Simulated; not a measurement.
# Preparing K2SnCl6 (P2_1/c) as a host crystal, part 3 of 4

Before any defect goes in: K2SnCl6 (P2_1/c) at rest, and how it screens a charge.

Plane-wave PAW DFT, PBEsol; relaxation of the host's cell and atoms (the session's first sound run).

So far, mean electronic dielectric tensor: step 3 (dielectric tensors of the host) 2.87.

### 6. Defect free supercell relaxed from its symmetric sites

This cell, the one that will hold the defects, is built from the relaxed host. Its coarser k-points can move the atoms a little, so it is relaxed from the symmetric sites, as the reference for the test of stability.

This step: plane-wave PAW DFT, PBEsol; relaxation of the defect-free supercell from its symmetric sites.

The input, pristine.symmetric/input.yaml:

```yaml
crystal:
  lattice:
    - [14.0929694083, 7.2767107871, 0.0296149679]
    - [-7.0464847042, 7.2767107871, -0.0148074839]
    - [-6.9694462303, 0.0, 9.9051384095]
  atoms:
    - { symbol: K, position: [0.0571811475, 0.3813617873, 0.7491194977] }
    - { symbol: K, position: [0.3905144808, 0.048028454, 0.7491194977] }
    - { symbol: K, position: [0.7238478141, 0.7146951207, 0.7491194977] }
    - { symbol: K, position: [0.2761521859, 0.2853048793, 0.2508805023] }
    - { symbol: K, position: [0.6094855192, 0.951971546, 0.2508805023] }
    - { symbol: K, position: [0.9428188525, 0.6186382127, 0.2508805023] }
    - { symbol: K, position: [0.2648191909, 0.7966378743, 0.2491194977] }
    - { symbol: K, position: [0.5981525243, 0.4633045409, 0.2491194977] }
    - { symbol: K, position: [0.9314858576, 0.1299712076, 0.2491194977] }
    - { symbol: K, position: [0.0685141424, 0.8700287924, 0.7508805023] }
    - { symbol: K, position: [0.4018474757, 0.5366954591, 0.7508805023] }
    - { symbol: K, position: [0.7351808091, 0.2033621257, 0.7508805023] }
    - { symbol: Sn, position: [0.1666666667, 0.3333333333, 0.5] }
    - { symbol: Sn, position: [0.5, 0.0, 0.5] }
    - { symbol: Sn, position: [0.8333333333, 0.6666666667, 0.5] }
    - { symbol: Sn, position: [0.0, 0.0, 0.0] }
    - { symbol: Sn, position: [0.3333333333, 0.6666666667, 0.0] }
    - { symbol: Sn, position: [0.6666666667, 0.3333333333, 0.0] }
    - { symbol: Cl, position: [0.1661585674, 0.5567259787, 0.9686994153] }
    - { symbol: Cl, position: [0.4994919007, 0.2233926454, 0.9686994153] }
    - { symbol: Cl, position: [0.832825234, 0.8900593121, 0.9686994153] }
    - { symbol: Cl, position: [0.2922814588, 0.9008726746, 0.9641590702] }
    - { symbol: Cl, position: [0.6256147921, 0.5675393413, 0.9641590702] }
    - { symbol: Cl, position: [0.9589481254, 0.234206008, 0.9641590702] }
    - { symbol: Cl, position: [0.1842355367, 0.5928799172, 0.4686994153] }
    - { symbol: Cl, position: [0.51756887, 0.2595465839, 0.4686994153] }
    - { symbol: Cl, position: [0.8509022033, 0.9262132506, 0.4686994153] }
    - { symbol: Cl, position: [0.1490977967, 0.0737867494, 0.5313005847] }
    - { symbol: Cl, position: [0.48243113, 0.7404534161, 0.5313005847] }
    - { symbol: Cl, position: [0.8157644633, 0.4071200828, 0.5313005847] }
    - { symbol: Cl, position: [0.3301787032, 0.9766671635, 0.4641590702] }
    - { symbol: Cl, position: [0.6635120365, 0.6433338302, 0.4641590702] }
    - { symbol: Cl, position: [0.9968453699, 0.3100004968, 0.4641590702] }
    - { symbol: Cl, position: [0.0031546301, 0.6899995032, 0.5358409298] }
    - { symbol: Cl, position: [0.3364879635, 0.3566661698, 0.5358409298] }
    - { symbol: Cl, position: [0.6698212968, 0.0233328365, 0.5358409298] }
    - { symbol: Cl, position: [0.2777132098, 0.7297588537, 0.7580708626] }
    - { symbol: Cl, position: [0.6110465432, 0.3964255203, 0.7580708626] }
    - { symbol: Cl, position: [0.9443798765, 0.063092187, 0.7580708626] }
    - { symbol: Cl, position: [0.0410518746, 0.765793992, 0.0358409298] }
    - { symbol: Cl, position: [0.3743852079, 0.4324606587, 0.0358409298] }
    - { symbol: Cl, position: [0.7077185412, 0.0991273254, 0.0358409298] }
    - { symbol: Cl, position: [0.0556201235, 0.936907813, 0.2419291374] }
    - { symbol: Cl, position: [0.3889534568, 0.6035744797, 0.2419291374] }
    - { symbol: Cl, position: [0.7222867902, 0.2702411463, 0.2419291374] }
    - { symbol: Cl, position: [0.167174766, 0.1099406879, 0.0313005847] }
    - { symbol: Cl, position: [0.5005080993, 0.7766073546, 0.0313005847] }
    - { symbol: Cl, position: [0.8338414326, 0.4432740213, 0.0313005847] }
    - { symbol: Cl, position: [0.2272681659, 0.2802038976, 0.7419291374] }
    - { symbol: Cl, position: [0.5606014992, 0.9468705643, 0.7419291374] }
    - { symbol: Cl, position: [0.8939348325, 0.613537231, 0.7419291374] }
    - { symbol: Cl, position: [0.1060651675, 0.386462769, 0.2580708626] }
    - { symbol: Cl, position: [0.4393985008, 0.0531294357, 0.2580708626] }
    - { symbol: Cl, position: [0.7727318341, 0.7197961024, 0.2580708626] }
basis:
  ecutwfc: 420
  xc_grid: 2
hamiltonian:
  xc: pbesol
kpoints:
  mp_grid: { grid: [1, 1, 1], shift: [0.25, 0.25, 0.25] }
scf:
  occupations: { method: fermi_dirac, width: 0.01 }
  max_iter: 80
output:
  forces: true
relax:
  f_tol: 0.01
  max_steps: 60
  escape_saddle: false
checkpoint:
  write: "../pristine.symmetric.run"
  compress: false
  write_wavefunctions: false
  write_every: 100000
```

On the command line:

```
$ dft run input.yaml --threads 4 --pin off --max-ram 7536MiB --backend cpu --events-out ev --progress --plain --runs-dir out
```

Numbers of over 12 decimals in the logs are rounded to 6 here.

The program printed:

```text
[...]
Crystal: 54 atoms, lattice volume = 1525.918 Å³
Basis set: ecut = 420 eV, 29843 PW (Γ), exchange–correlation on 216×144×162 points (8 copies of the dense FFT grid, shifted against one another)
Bands: 276, of which v1, the nominal top of the filled ones, is band 222 counted from 1 (221 counted from 0)
Symmetry: 6 space group operations
[...]
k-points: 1
[...]
SCF iter   1: F=—  HF=-92159.604865 eV  |F-HF|=—  |Δ(HF+E_count)|=         —  Δρ=3.91e-3  dr2=3.45e-1  ethr=1.77e-3  ⟨swp⟩=8.0  Hψ=1352  notcnv=0  defer=15
[...]
SCF iter   6: F=-92159.507412 eV  HF=-92159.507411 eV  |F-HF|=4.66e-7  |Δ(HF+E_count)|=   1.45e-5  Δρ=4.33e-6  dr2=4.24e-7  ethr=5.63e-10  ⟨swp⟩=5.0  Hψ=884  notcnv=0
SCF 1 converged in 6 iterations: F = -92159.507412 eV  dr2 = 4.24e-7
[...]
relax step   1: F+E_penalty+E_count = -92159.50741180 eV  Δ(F+E_penalty+E_count) = +0.000e0 eV  max|allowed force component| = 7.780e-3 eV/Å  Δτ_max = 0.0000 Å  (6 SCF iters, dr2 threshold 2.50e-6 eV, accepted)
[...]
SCF iter   3: F=-92159.507412 eV  HF=-92159.507412 eV  |F-HF|=2.56e-8  |Δ(HF+E_count)|=   2.91e-7  Δρ=8.12e-7  dr2=1.87e-8  ethr=2.25e-11  ⟨swp⟩=4.0  Hψ=729  notcnv=0
SCF 2 converged in 3 iterations: F = -92159.507412 eV  dr2 = 1.87e-8
relax step   2: F+E_penalty+E_count = -92159.50741199 eV  Δ(F+E_penalty+E_count) = -1.838e-7 eV  max|allowed force component| = 7.787e-3 eV/Å  Δτ_max = 0.0000 Å  (3 SCF iters, accepted)
SCF converged after 3 iterations
Free energy (F): -92159.507412 eV
[...]
Internal energy: -92159.507412 eV  (E = F + TS)
E sigma→0 (E₀):  -92159.507412 eV
Fermi energy:    3.147715 eV
[...]
--- Forces (eV/Å), atoms counted from 1 ---
  atom   1  K     -0.00136549    -0.00068089     0.00065957
  atom   2  K     -0.00136549    -0.00068089     0.00065957
  atom   3  K     -0.00136549    -0.00068089     0.00065957
  atom   4  K      0.00136549     0.00068089    -0.00065957
  atom   5  K      0.00136549     0.00068089    -0.00065957
  atom   6  K      0.00136549     0.00068089    -0.00065957
  atom   7  K     -0.00060920    -0.00000179     0.00058516
  atom   8  K     -0.00060920    -0.00000179     0.00058516
  atom   9  K     -0.00060920    -0.00000179     0.00058516
  atom  10  K      0.00060920     0.00000179    -0.00058516
  atom  11  K      0.00060920     0.00000179    -0.00058516
  atom  12  K      0.00060920     0.00000179    -0.00058516
  atom  13  Sn     0.00000000    -0.00000000     0.00000000
  atom  14  Sn     0.00000000     0.00000000     0.00000000
  atom  15  Sn     0.00000000     0.00000000     0.00000000
  atom  16  Sn     0.00000000     0.00000000     0.00000000
  atom  17  Sn     0.00000000     0.00000000     0.00000000
  atom  18  Sn    -0.00000000     0.00000000    -0.00000000
  atom  19  Cl    -0.00778745    -0.00178385    -0.00164992
  atom  20  Cl    -0.00778745    -0.00178385    -0.00164992
  atom  21  Cl    -0.00778745    -0.00178385    -0.00164992
  atom  22  Cl     0.00162452    -0.00063005    -0.00081766
  atom  23  Cl     0.00162452    -0.00063005    -0.00081766
  atom  24  Cl     0.00162452    -0.00063005    -0.00081766
  atom  25  Cl     0.00266740     0.00031003     0.00009955
  atom  26  Cl     0.00266740     0.00031003     0.00009955
  atom  27  Cl     0.00266740     0.00031003     0.00009955
  atom  28  Cl    -0.00266740    -0.00031003    -0.00009955
  atom  29  Cl    -0.00266740    -0.00031003    -0.00009955
  atom  30  Cl    -0.00266740    -0.00031003    -0.00009955
  atom  31  Cl    -0.00489444    -0.00229031    -0.00089903
  atom  32  Cl    -0.00489444    -0.00229031    -0.00089903
  atom  33  Cl    -0.00489444    -0.00229031    -0.00089903
  atom  34  Cl     0.00489444     0.00229031     0.00089903
  atom  35  Cl     0.00489444     0.00229031     0.00089903
  atom  36  Cl     0.00489444     0.00229031     0.00089903
  atom  37  Cl    -0.00124798    -0.00297167     0.00221000
  atom  38  Cl    -0.00124798    -0.00297167     0.00221000
  atom  39  Cl    -0.00124798    -0.00297167     0.00221000
  atom  40  Cl    -0.00162452     0.00063005     0.00081766
  atom  41  Cl    -0.00162452     0.00063005     0.00081766
  atom  42  Cl    -0.00162452     0.00063005     0.00081766
  atom  43  Cl     0.00124798     0.00297167    -0.00221000
  atom  44  Cl     0.00124798     0.00297167    -0.00221000
  atom  45  Cl     0.00124798     0.00297167    -0.00221000
  atom  46  Cl     0.00778745     0.00178385     0.00164992
  atom  47  Cl     0.00778745     0.00178385     0.00164992
  atom  48  Cl     0.00778745     0.00178385     0.00164992
  atom  49  Cl     0.00248728     0.00286337    -0.00182411
  atom  50  Cl     0.00248728     0.00286337    -0.00182411
  atom  51  Cl     0.00248728     0.00286337    -0.00182411
  atom  52  Cl    -0.00248728    -0.00286337     0.00182411
  atom  53  Cl    -0.00248728    -0.00286337     0.00182411
  atom  54  Cl    -0.00248728    -0.00286337     0.00182411
  max |Σ_I F_I| component: 3.47e-18 eV/Å
--- Relaxed structure (2 steps of the walk, 2 accepted, 0 SCFs on fresh bases) ---
  F+E_penalty+E_count = -92159.50741199 eV   max|allowed force component| = 7.787e-3 eV/Å
  atoms:
    - { symbol: K, position: [0.057181, 0.381362, 0.749119] }
    - { symbol: K, position: [0.390514, 0.048028, 0.749119] }
    - { symbol: K, position: [0.723848, 0.714695, 0.749119] }
    - { symbol: K, position: [0.276152, 0.285305, 0.250881] }
    - { symbol: K, position: [0.6094855192, 0.951972, 0.250881] }
    - { symbol: K, position: [0.942819, 0.618638, 0.250881] }
    - { symbol: K, position: [0.264819, 0.796638, 0.2491194977] }
    - { symbol: K, position: [0.598153, 0.463305, 0.249119] }
    - { symbol: K, position: [0.9314858576, 0.129971, 0.249119] }
    - { symbol: K, position: [0.068514, 0.870029, 0.750881] }
    - { symbol: K, position: [0.401847, 0.536695, 0.750881] }
    - { symbol: K, position: [0.735181, 0.203362, 0.750881] }
    - { symbol: Sn, position: [0.166667, 0.333333, 0.500000] }
    - { symbol: Sn, position: [0.5, 0.0, 0.500000] }
    - { symbol: Sn, position: [0.833333, 0.666667, 0.500000] }
    - { symbol: Sn, position: [0.0, 0.0, 0.0] }
    - { symbol: Sn, position: [0.333333, 0.666667, 1.4260990912121386e-19] }
    - { symbol: Sn, position: [0.666667, 0.333333, -2.168404344971009e-19] }
    - { symbol: Cl, position: [0.166159, 0.556726, 0.9686994153] }
    - { symbol: Cl, position: [0.499492, 0.223393, 0.968699] }
    - { symbol: Cl, position: [0.832825, 0.890059, 0.968699] }
    - { symbol: Cl, position: [0.292281, 0.900873, 0.964159] }
    - { symbol: Cl, position: [0.625615, 0.567539, 0.964159] }
    - { symbol: Cl, position: [0.958948, 0.234206, 0.9641590702] }
    - { symbol: Cl, position: [0.184236, 0.592880, 0.468699] }
    - { symbol: Cl, position: [0.51756887, 0.259547, 0.468699] }
    - { symbol: Cl, position: [0.850902, 0.926213, 0.468699] }
    - { symbol: Cl, position: [0.149098, 0.073787, 0.531301] }
    - { symbol: Cl, position: [0.482431, 0.7404534161, 0.531301] }
    - { symbol: Cl, position: [0.815764, 0.407120, 0.531301] }
    - { symbol: Cl, position: [0.330179, 0.976667, 0.464159] }
    - { symbol: Cl, position: [0.663512, 0.643334, 0.464159] }
    - { symbol: Cl, position: [0.996845, 0.310000, 0.464159] }
    - { symbol: Cl, position: [0.003155, 0.690000, 0.5358409298] }
    - { symbol: Cl, position: [0.336488, 0.356666, 0.535841] }
    - { symbol: Cl, position: [0.669821, 0.023333, 0.535841] }
    - { symbol: Cl, position: [0.277713, 0.729759, 0.758071] }
    - { symbol: Cl, position: [0.611047, 0.396426, 0.758071] }
    - { symbol: Cl, position: [0.9443798765, 0.063092, 0.758071] }
    - { symbol: Cl, position: [0.041052, 0.765794, 0.035841] }
    - { symbol: Cl, position: [0.374385, 0.432461, 0.0358409298] }
    - { symbol: Cl, position: [0.707719, 0.099127, 0.035841] }
    - { symbol: Cl, position: [0.055620, 0.936908, 0.241929] }
    - { symbol: Cl, position: [0.388953, 0.603574, 0.241929] }
    - { symbol: Cl, position: [0.722287, 0.270241, 0.241929] }
    - { symbol: Cl, position: [0.167175, 0.109941, 0.031301] }
    - { symbol: Cl, position: [0.5005080993, 0.7766073546, 0.0313005847] }
    - { symbol: Cl, position: [0.833841, 0.443274, 0.0313005847] }
    - { symbol: Cl, position: [0.227268, 0.280204, 0.741929] }
    - { symbol: Cl, position: [0.560601, 0.946871, 0.7419291374] }
    - { symbol: Cl, position: [0.893935, 0.613537, 0.741929] }
    - { symbol: Cl, position: [0.106065, 0.386463, 0.258071] }
    - { symbol: Cl, position: [0.4393985008, 0.053129, 0.258071] }
    - { symbol: Cl, position: [0.772732, 0.719796, 0.258071] }
```

Wall time 15 s (4 threads of AMD EPYC 7R32 (Zen 2), shared host); peak memory 2.5 GiB.

No atom moved by 0.005 Å in the relaxation.

[end of part 3 of 4]

[Logs are printed without paths, hosts, clocks, repeated set-up lines and the standing remarks that a program may print on its own settings, such as how far it seeks lower states.]

[Hosts, paths, dates, database ids (printed as entryN), source tags and the programs' standing remarks are cut or masked in the printed files.]

[Runs of the host that timed out are not shown.]

[For some hosts the program warned that the k-mesh of the response run may be too coarse for force constants and the static dielectric constant; such warnings are not always shown.]
